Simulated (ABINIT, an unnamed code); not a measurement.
# SnS (Pnma): bands and cutoff in G0W0 with ABINIT

What does each rung of G0W0 on SnS (Pnma) cost, and what does it buy?

Calculated with ABINIT 10.8.3; PBE and many-body steps on it, plane waves.

### Step 1. Starting point

It takes space group Pnma (No. 62, orthorhombic). Conventional cell: a = 11.200 Å, b = 3.987 Å, c = 4.334 Å, α = 90.00°, β = 90.00°, γ = 90.00°. Nearest to Sn lie 3 S at 2.63 to 2.67 Å. Nearest to S lie 3 Sn at 2.63 to 2.67 Å. Farther neighbours and most contacts between anions are not listed.

Structure file:

```cif
data_structure
_symmetry_space_group_name_H-M 'Pnma'
_symmetry_Int_Tables_number 62
_cell_length_a 11.2000
_cell_length_b 3.9870
_cell_length_c 4.3340
_cell_angle_alpha 90.000
_cell_angle_beta 90.000
_cell_angle_gamma 90.000
_cell_volume 193.53
loop_
_atom_site_label
_atom_site_type_symbol
_atom_site_symmetry_multiplicity
_atom_site_Wyckoff_symbol
_atom_site_fract_x
_atom_site_fract_y
_atom_site_fract_z
_atom_site_occupancy
Sn1 Sn 4 c 0.11940 0.25000 0.11980 1
S1 S 4 c 0.85080 0.25000 0.47930 1
```

The cell and positions come from the Crystallography Open Database and are kept as given unless a step says otherwise.

### Step 2. Empty states on the mesh, 1×4×4 mesh, 406 bands

This step: ABINIT 10.8.3; DFT, PBE, plane waves, norm-conserving pseudopotentials.

The sums over transitions need many empty states on a uniform mesh; this step solves for them.

Input file run.abi:

```
acell 3*1.0 Angstrom
rprim 
  11.200000000000 0.000000000000 0.000000000000
  0.000000000000 3.987000000000 0.000000000000
  0.000000000000 0.000000000000 4.334000000000
ntypat 2
znucl 50 16
natom 8
typat 1 1 1 1 2 2 2 2
xred 
  0.119400000000 0.250000000000 0.119800000000
  0.380600000000 0.750000000000 0.619800000000
  0.619400000000 0.250000000000 0.380200000000
  0.880600000000 0.750000000000 0.880200000000
  0.850800000000 0.250000000000 0.479300000000
  0.649200000000 0.750000000000 0.979300000000
  0.350800000000 0.250000000000 0.020700000000
  0.149200000000 0.750000000000 0.520700000000
pp_dirpath "pseudos"
pseudos "Sn.upf, S.upf"
ecut 38
ngkpt 1 4 4
nshiftk 1
shiftk 0 0 0
kptopt 1
chksymbreak 0
iscf -2
irdden 1
istwfk *1
nband 406
nbdbuf 36
tolwfr 1e-09
nstep 60
prtvol 0
indata_prefix "in"
outdata_prefix "out"
tmpdata_prefix "tmp"
```

Started as:

```sh
$ OMP_NUM_THREADS=1 mpirun -n 8 abinit run.abi > log
```

Numbers of over 12 decimals in the logs are rounded to 6 here.

Output:

```text
.Version 10.8.3 of ABINIT. v10.8.2 released Aug 2026.

 Symmetries : space group Pn m a (# 62); Bravais oP (primitive ortho.)
[... echo of the input left out ...]
== DATASET  1 ==================================================================
-   mpi_nproc: 8, omp_nthreads: 1 (-1 if OMP is not activated)
-    --> not optimal distribution: autoparal keyword recommended in input file <--

--- !DatasetInfo
iteration_state: {dtset: 1, }
dimensions: {natom: 8, nkpt: 9, mband: 406, nsppol: 1, nspinor: 1, nspden: 1, mpw: 14643, }
cutoff_energies: {ecut:  38.0, pawecutdg:  -1.0, }
[...]
2.93022    2.93380    2.93476    2.93821    2.94813    2.94821    2.96387    2.97222
   2.97245    2.97946    2.98070    2.99226    2.99344    2.99686    3.01177    3.02096
   3.02991    3.04236    3.04967    3.06841    3.07089    3.08221
 prteigrs : prtvol=0 or 1, do not print more k-points.

== END DATASET(S) ==============================================================
================================================================================

 -outvars: echo values of variables after computation  --------
            nband         406
             nkpt           9
          spgroup          62
 [... the other variables as echoed above ...]

 Calculation completed.
```

Wall time 12 min (8 MPI ranks of AMD EPYC 9R45, shared host); peak memory 1.7 GiB; 1.6 h of CPU time.

This step gave:

```yaml
gap: 1.028 eV
k_of_the_valence_top: 0, 0, 0.5
k_of_the_conduction_bottom: 0, 0, 0
least_direct_gap: 1.418 eV
k_points_computed: 9
lowest_point_of_the_top_converged_band_above_the_valence_top: 70.2808 eV
```

On this mesh the gap is 1.028 eV.

The density comes from a self-consistent run that is not shown.

### Step 3. Screening, 1×4×4 mesh, 95 bands, screening to 62.6 eV

The RPA dielectric matrix is built and inverted for each q.

This step: RPA screening on PBE, plane waves, norm-conserving pseudopotentials.

Changes to run.abi since step 2:

```diff
@@ -26,10 +26,11 @@
 chksymbreak 0
-iscf -2
-irdden 1
 istwfk *1
-nband 406
-nbdbuf 36
-tolwfr 1e-09
-nstep 60
-prtvol 0
+occopt 1
+irdwfk 1
+optdriver 3
+nband 95
+ecuteps 2.3
+inclvkb 2
+awtr 1
+symchi 1
 indata_prefix "in"
```

Output:

```text
.Version 10.8.3 of ABINIT. v10.8.2 released Aug 2026.

 Symmetries : space group Pn m a (# 62); Bravais oP (primitive ortho.)
[... echo of the input left out ...]
== DATASET  1 ==================================================================
-   mpi_nproc: 8, omp_nthreads: 1 (-1 if OMP is not activated)

--- !DatasetInfo
iteration_state: {dtset: 1, }
dimensions: {natom: 8, nkpt: 9, mband: 95, nsppol: 1, nspinor: 1, nspden: 1, mpw: 14643, }
cutoff_energies: {ecut:  38.0, pawecutdg:  -1.0, }
electrons: {nelect:   1.12000000E+02, charge:   0.00000000E+00, occopt:   1.00000000E+00, tsmear:   1.00000000E-02, }

 SCREENING: Calculation of the susceptibility and dielectric matrices

 Based on a program developped by R.W. Godby, V. Olevano, G. Onida, and L. Reining.
 Incorporated in ABINIT by V. Olevano, G.-M. Rignanese, and M. Torrent.
.Using double precision arithmetic ; gwpc =  8

[... cell and pseudopotentials left out ...]
--------------------------------------------------------------------------------

 ==== K-mesh for the wavefunctions ====
 Number of points in the irreducible wedge :     9
[... list of points left out ...]
 Together with  8 symmetry operations and time-reversal symmetry
 yields    16 points in the full Brillouin Zone.

 ==== Q-mesh for the screening function ====
 Number of points in the irreducible wedge :     9
[... list of points left out ...]
 Together with  8 symmetry operations and time-reversal symmetry
 yields    16 points in the full Brillouin Zone.

 setmesh: FFT mesh size selected  =    80x   30x   32
          total number of points  =        76800

 vcoul_init : cutoff-mode = AUXILIARY_FUNCTION
 q-points for optical limit:   1
     1)      0.000010    0.000020    0.000030

- screening: taking advantage of time-reversal symmetry
- Maximum band index for partially occupied states nbvw = 56
- Remaining bands to be divided among processors   nbcw = 39
- Number of bands treated by each node ~4

 Number of electrons calculated from density =  112.0000; Expected =  112.0000
 average of density, n =  0.085757
 r_s =    1.4067
 omega_plasma =   28.2481 [eV]

 calculating chi0 at frequencies [eV] :
  1    0.000000E+00    0.000000E+00
  2    0.000000E+00    2.824813E+01

--------------------------------------------------------------------------------
  q-point number  1        q = ( 0.000000, 0.000000, 0.000000) [r.l.u.]
--------------------------------------------------------------------------------
[... chi0 elements left out ...]
 For q-point:  0.000010 0.000020 0.000030
  dielectric constant =  13.0852
  dielectric constant without local fields =  14.9438

  Average fulfillment of the sum rule on Im[epsilon] for q-point    1 :     24.51  [%]
[... wings left out ...]
  q-point number  2        q = ( 0.000000, 0.250000, 0.000000) [r.l.u.]
--------------------------------------------------------------------------------
[... chi0 elements left out ...]
  Average fulfillment of the sum rule on Im[epsilon] for q-point    2 :     27.41  [%]

 [... 7 further q-points ...]
```

The job ended after 43 s (8 MPI ranks; peak memory 7.3 GiB).

This step gave:

```yaml
eps_infinity_with_local_fields_on_this_mesh_along_the_program_s_q_direction: 13.09
the_same_without_local_fields: 14.94
plasma_frequency: 28.25 eV
plane_waves_in_the_screening_matrix: 223
```

Local fields lower ε∞ by 12 %. On a Γ-centred mesh this coarse the value itself is usually too large, while a short band sum pulls it down.

### Step 4. 95 bands, 62.6 eV

The self-energy is evaluated for the states that the input lists, and the levels follow from it, in one-shot runs by the linearised quasiparticle equation.

This step: G0W0 on PBE, plane waves, norm-conserving pseudopotentials.

Changes to run.abi since step 3:

```diff
@@ -29,8 +29,19 @@
 irdwfk 1
-optdriver 3
+optdriver 4
 nband 95
+gwcalctyp 0
+ecutsigx 38
+symsigma 1
+nkptgw 3
+kptgw 
+  0.0000000000 0.0000000000 0.5000000000
+  0.0000000000 0.0000000000 0.0000000000
+  0.0000000000 0.2500000000 0.0000000000
+bdgw 
+  55 58
+  55 58
+  55 58
 ecuteps 2.3
-inclvkb 2
-awtr 1
-symchi 1
+irdscr 1
+ppmodel 1
 indata_prefix "in"
```

Output:

```text
.Version 10.8.3 of ABINIT. v10.8.2 released Aug 2026.

 Symmetries : space group Pn m a (# 62); Bravais oP (primitive ortho.)
[... echo of the input left out ...]
== DATASET  1 ==================================================================
-   mpi_nproc: 8, omp_nthreads: 1 (-1 if OMP is not activated)

--- !DatasetInfo
iteration_state: {dtset: 1, }
dimensions: {natom: 8, nkpt: 9, mband: 95, nsppol: 1, nspinor: 1, nspden: 1, mpw: 14643, }
cutoff_energies: {ecut:  38.0, pawecutdg:  -1.0, }
electrons: {nelect:   1.12000000E+02, charge:   0.00000000E+00, occopt:   1.00000000E+00, tsmear:   1.00000000E-02, }

 SIGMA: Calculation of the GW corrections

 Based on a program developped by R.W. Godby, V. Olevano, G. Onida, and L. Reining.
 Incorporated in ABINIT by V. Olevano, G.-M. Rignanese, and M. Torrent.
.Using double precision arithmetic ; gwpc =  8

[... cell and pseudopotentials left out ...]
--------------------------------------------------------------------------------

 ==== K-mesh for the wavefunctions ====
 Number of points in the irreducible wedge :     9
[... list of points left out ...]
 Together with  8 symmetry operations and time-reversal symmetry
 yields    16 points in the full Brillouin Zone.

 ==== Q-mesh for screening function ====
 Number of points in the irreducible wedge :     9
[... list of points left out ...]
 Together with  8 symmetry operations and time-reversal symmetry
 yields    16 points in the full Brillouin Zone.

 vcoul_init : cutoff-mode = AUXILIARY_FUNCTION
 q-points for optical limit:   1
     1)      0.000010    0.000020    0.000030
 setmesh: FFT mesh size selected  =   128x   50x   54
          total number of points  =       345600

 Number of electrons calculated from density =  112.0000; Expected =  112.0000
 average of density, n =  0.085757
 r_s =    1.4067
 omega_plasma =   28.2481 [eV]

 === KS Band Gaps ===
  >>>> For spin  1
   Minimum direct gap =   1.4178 [eV], located at k-point      :   0.0000  0.2500  0.0000
   Fundamental gap    =   1.0279 [eV], Top of valence bands at :   0.0000  0.0000  0.5000
                                       Bottom of conduction at :   0.0000  0.0000  0.0000
 SIGMA fundamental parameters:
 PLASMON POLE MODEL  1
 number of plane-waves for SigmaX                14641
 number of plane-waves for SigmaC and W            223
 number of plane-waves for wavefunctions         14641
 number of bands                                    95
 number of independent spin polarizations            1
 number of spinorial components                      1
 number of k-points in IBZ                           9
 number of q-points in IBZ                           9
 number of symmetry operations                       8
 number of k-points in BZ                           16
 number of q-points in BZ                           16
 number of frequencies for dSigma/dE                 9
 frequency step for dSigma/dE [eV]                0.25
 number of omega for Sigma on real axis              0
 max omega for Sigma on real axis  [eV]           0.00
 zcut for avoiding poles [eV]                     0.10

 EPSILON^-1 parameters (SCR file):
 dimension of the eps^-1 matrix on file            223
 dimension of the eps^-1 matrix used               223
 number of plane-waves for wavefunctions         14641
 number of bands                                    95
 number of q-points in IBZ                           9
 number of frequencies                               2
 number of real frequencies                          1
 number of imag frequencies                          1

 matrix elements of self-energy operator (all in [eV])

 Perturbative Calculation

--- !SelfEnergy_ee
iteration_state: {dtset: 1, }
kpoint     : [   0.000,    0.000,    0.500, ]
spin       : 1
KS_gap     :    1.593
QP_gap     :    1.921
Delta_QP_KS:    0.327
data: !SigmaeeData |
     Band     E0 <VxcDFT>   SigX SigC(E0)      Z dSigC/dE  Sig(E)    E-E0       E
       55   6.425 -13.141 -13.819   1.623   0.791  -0.265 -12.394   0.747   7.172
       56   6.425 -13.141 -13.819   1.623   0.791  -0.265 -12.394   0.747   7.172
       57   8.019 -11.387  -7.920  -2.131   0.804  -0.243 -10.313   1.074   9.093
       58   8.019 -11.387  -7.920  -2.131   0.804  -0.243 -10.313   1.074   9.093

--- !SelfEnergy_ee
iteration_state: {dtset: 1, }
kpoint     : [   0.000,    0.000,    0.000, ]
spin       : 1
KS_gap     :    1.473
QP_gap     :    1.987
Delta_QP_KS:    0.514
data: !SigmaeeData |
     Band     E0 <VxcDFT>   SigX SigC(E0)      Z dSigC/dE  Sig(E)    E-E0       E
       55   5.718 -12.859 -15.107   2.819   0.774  -0.292 -12.417   0.442   6.160
       56   5.980 -13.082 -15.043   2.657   0.776  -0.288 -12.542   0.540   6.520
[...]
--- !SelfEnergy_ee
iteration_state: {dtset: 1, }
kpoint     : [   0.000,    0.250,    0.000, ]
spin       : 1
KS_gap     :    1.418
QP_gap     :    1.681
Delta_QP_KS:    0.263
data: !SigmaeeData |
     Band     E0 <VxcDFT>   SigX SigC(E0)      Z dSigC/dE  Sig(E)    E-E0       E
[...]
56   6.269 -13.388 -14.585   2.072   0.785  -0.274 -12.701   0.686   6.956
       57   7.687 -10.739  -7.294  -2.263   0.804  -0.244  -9.789   0.950   8.637
       58   7.944 -10.945  -6.849  -2.712   0.803  -0.245  -9.834   1.111   9.056

== END DATASET(S) ==============================================================
================================================================================

 -outvars: echo values of variables after computation  --------
           etotal      0.0000000000E+00
            nband          95
             nkpt           9
          spgroup          62
 [... the other variables as echoed above ...]

 Calculation completed.
```

Elapsed: 13 s, on 8 MPI ranks; peak memory 5 GiB; 1.7 min of CPU time.

Numbers from this step:

```yaml
g0w0_gap_on_the_points_computed: 1.335 eV
starting_gap_on_the_mesh: 1.028 eV
k_of_the_valence_top: 0, 0, 0.5
k_of_the_conduction_bottom: 0, 0, 0
z_at_the_valence_top: 0.791
z_at_the_conduction_bottom: 0.804
least_direct_g0w0_gap_on_the_computed_points: 1.681 eV
```

The gap on the mesh goes from 1.03 eV to 1.33 eV, a correction of +0.31 eV.

### Step 5. Screening, 1×4×4 mesh, 184 bands, screening to 114.3 eV

This step: RPA screening on PBE, plane waves, norm-conserving pseudopotentials.

Changes to run.abi since step 4:

```diff
@@ -29,19 +29,8 @@
 irdwfk 1
-optdriver 4
-nband 95
-gwcalctyp 0
-ecutsigx 38
-symsigma 1
-nkptgw 3
-kptgw 
-  0.0000000000 0.0000000000 0.5000000000
-  0.0000000000 0.0000000000 0.0000000000
-  0.0000000000 0.2500000000 0.0000000000
-bdgw 
-  55 58
-  55 58
-  55 58
-ecuteps 2.3
-irdscr 1
-ppmodel 1
+optdriver 3
+nband 184
+ecuteps 4.2
+inclvkb 2
+awtr 1
+symchi 1
 indata_prefix "in"
```

Output:

```text
.Version 10.8.3 of ABINIT. v10.8.2 released Aug 2026.

 Symmetries : space group Pn m a (# 62); Bravais oP (primitive ortho.)
[... echo of the input left out ...]
== DATASET  1 ==================================================================
-   mpi_nproc: 8, omp_nthreads: 1 (-1 if OMP is not activated)

--- !DatasetInfo
iteration_state: {dtset: 1, }
dimensions: {natom: 8, nkpt: 9, mband: 184, nsppol: 1, nspinor: 1, nspden: 1, mpw: 14643, }
cutoff_energies: {ecut:  38.0, pawecutdg:  -1.0, }
electrons: {nelect:   1.12000000E+02, charge:   0.00000000E+00, occopt:   1.00000000E+00, tsmear:   1.00000000E-02, }

 SCREENING: Calculation of the susceptibility and dielectric matrices

 Based on a program developped by R.W. Godby, V. Olevano, G. Onida, and L. Reining.
 Incorporated in ABINIT by V. Olevano, G.-M. Rignanese, and M. Torrent.
.Using double precision arithmetic ; gwpc =  8

[... cell and pseudopotentials left out ...]
--------------------------------------------------------------------------------

 ==== K-mesh for the wavefunctions ====
 Number of points in the irreducible wedge :     9
[... list of points left out ...]
 Together with  8 symmetry operations and time-reversal symmetry
 yields    16 points in the full Brillouin Zone.

 ==== Q-mesh for the screening function ====
 Number of points in the irreducible wedge :     9
[... list of points left out ...]
 Together with  8 symmetry operations and time-reversal symmetry
 yields    16 points in the full Brillouin Zone.

 setmesh: FFT mesh size selected  =    90x   30x   36
          total number of points  =        97200

 vcoul_init : cutoff-mode = AUXILIARY_FUNCTION
 q-points for optical limit:   1
     1)      0.000010    0.000020    0.000030

- screening: taking advantage of time-reversal symmetry
- Maximum band index for partially occupied states nbvw = 56
- Remaining bands to be divided among processors   nbcw = 128
- Number of bands treated by each node ~16

 Number of electrons calculated from density =  112.0000; Expected =  112.0000
 average of density, n =  0.085757
 r_s =    1.4067
 omega_plasma =   28.2481 [eV]

 calculating chi0 at frequencies [eV] :
  1    0.000000E+00    0.000000E+00
  2    0.000000E+00    2.824813E+01

--------------------------------------------------------------------------------
  q-point number  1        q = ( 0.000000, 0.000000, 0.000000) [r.l.u.]
--------------------------------------------------------------------------------
[... chi0 elements left out ...]
 For q-point:  0.000010 0.000020 0.000030
  dielectric constant =  13.1335
  dielectric constant without local fields =  15.0220

  Average fulfillment of the sum rule on Im[epsilon] for q-point    1 :     43.01  [%]
[... wings left out ...]
  q-point number  2        q = ( 0.000000, 0.250000, 0.000000) [r.l.u.]
--------------------------------------------------------------------------------
[... chi0 elements left out ...]
  Average fulfillment of the sum rule on Im[epsilon] for q-point    2 :     45.46  [%]

 [... 7 further q-points ...]
```

It took 2.8 min on 8 MPI ranks; peak memory 10 GiB.

Numbers from this step:

- ε∞ with local fields, on this mesh, along the program's q direction: 13.13
- the same without local fields: 15.02
- plasma frequency: 28.25 eV
- plane waves in the screening matrix: 531

(Part 1 of 2 ends here.)

[Paths, hosts, dates, memory and timing lines, banners, echoed tables and standing remarks are left out of the program output.]

[Logs are printed without paths, hosts, clocks, repeated set-up lines and the standing remarks that a program may print on its own settings, such as how far it seeks lower states.]

[Runs of the session that timed out or met a known fault of the program may be left out.]

[Hosts, paths, dates, database ids (printed as entryN), source tags and the programs' standing remarks are cut or masked in the printed files.]

[G0W0 gaps are taken among the corrected bands and points alone; a level outside them can change the order at an edge.]

[Where the unnamed code stands beside ABINIT at settings called matched, ABINIT's density can come from a denser mesh and the files from another edition; pairs whose starting gaps differed by over 0.03 eV were left out, so agreement reads better than it is.]
